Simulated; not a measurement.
# Calculated records

```cif
data_bes
_symmetry_space_group_name_H-M 'F-43m'
_symmetry_Int_Tables_number 216
_cell_length_a 4.7961
_cell_length_b 4.7961
_cell_length_c 4.7961
_cell_angle_alpha 90.000
_cell_angle_beta 90.000
_cell_angle_gamma 90.000
_cell_volume 110.32
loop_
_atom_site_label
_atom_site_type_symbol
_atom_site_symmetry_multiplicity
_atom_site_Wyckoff_symbol
_atom_site_fract_x
_atom_site_fract_y
_atom_site_fract_z
_atom_site_occupancy
Be1 Be 4 a 0.00000 0.00000 0.00000 1
S1 S 4 d 0.25000 0.25000 0.75000 1
_calc_subject 'BeS (F-43m): the cell at rest'
_calc_method 'DFT LDA, scalar-relativistic, plane waves, PAW; PAW set soft_1'
_calc_program 'unnamed code'
_calc_settings_of_one_run 'cutoff 420 eV, 8×8×8 k-mesh, fixed occupations, PAW set soft 1'
_calc_cost '3 runs, 2.9 s in all on 4 threads of Arm Neoverse V1, shared host (the runs of this entry)'
_calc_notes 'The database entry behind the starting cell differs from later determinations by our own check (0.1 to 0.3 % short, probably kX units). The PAW files were made for PBE and serve the other functionals too.'
_calc_space_group_after_relaxation_within_0p01_a 'F-43m'
_calc_lattice_constant_a '4.796 Å'
_calc_lattice_constant_b '4.796 Å'
_calc_lattice_constant_c '4.796 Å'
_calc_volume_per_atom '13.8 Å³'
_calc_gap_on_the_k_mesh '2.83 eV'
```

[Logs are printed without paths, hosts, clocks, repeated set-up lines and the standing remarks that a program may print on its own settings, such as how far it seeks lower states.]

[Hosts, paths, dates, database ids (printed as entryN), source tags and the programs' standing remarks are cut or masked in the printed files.]
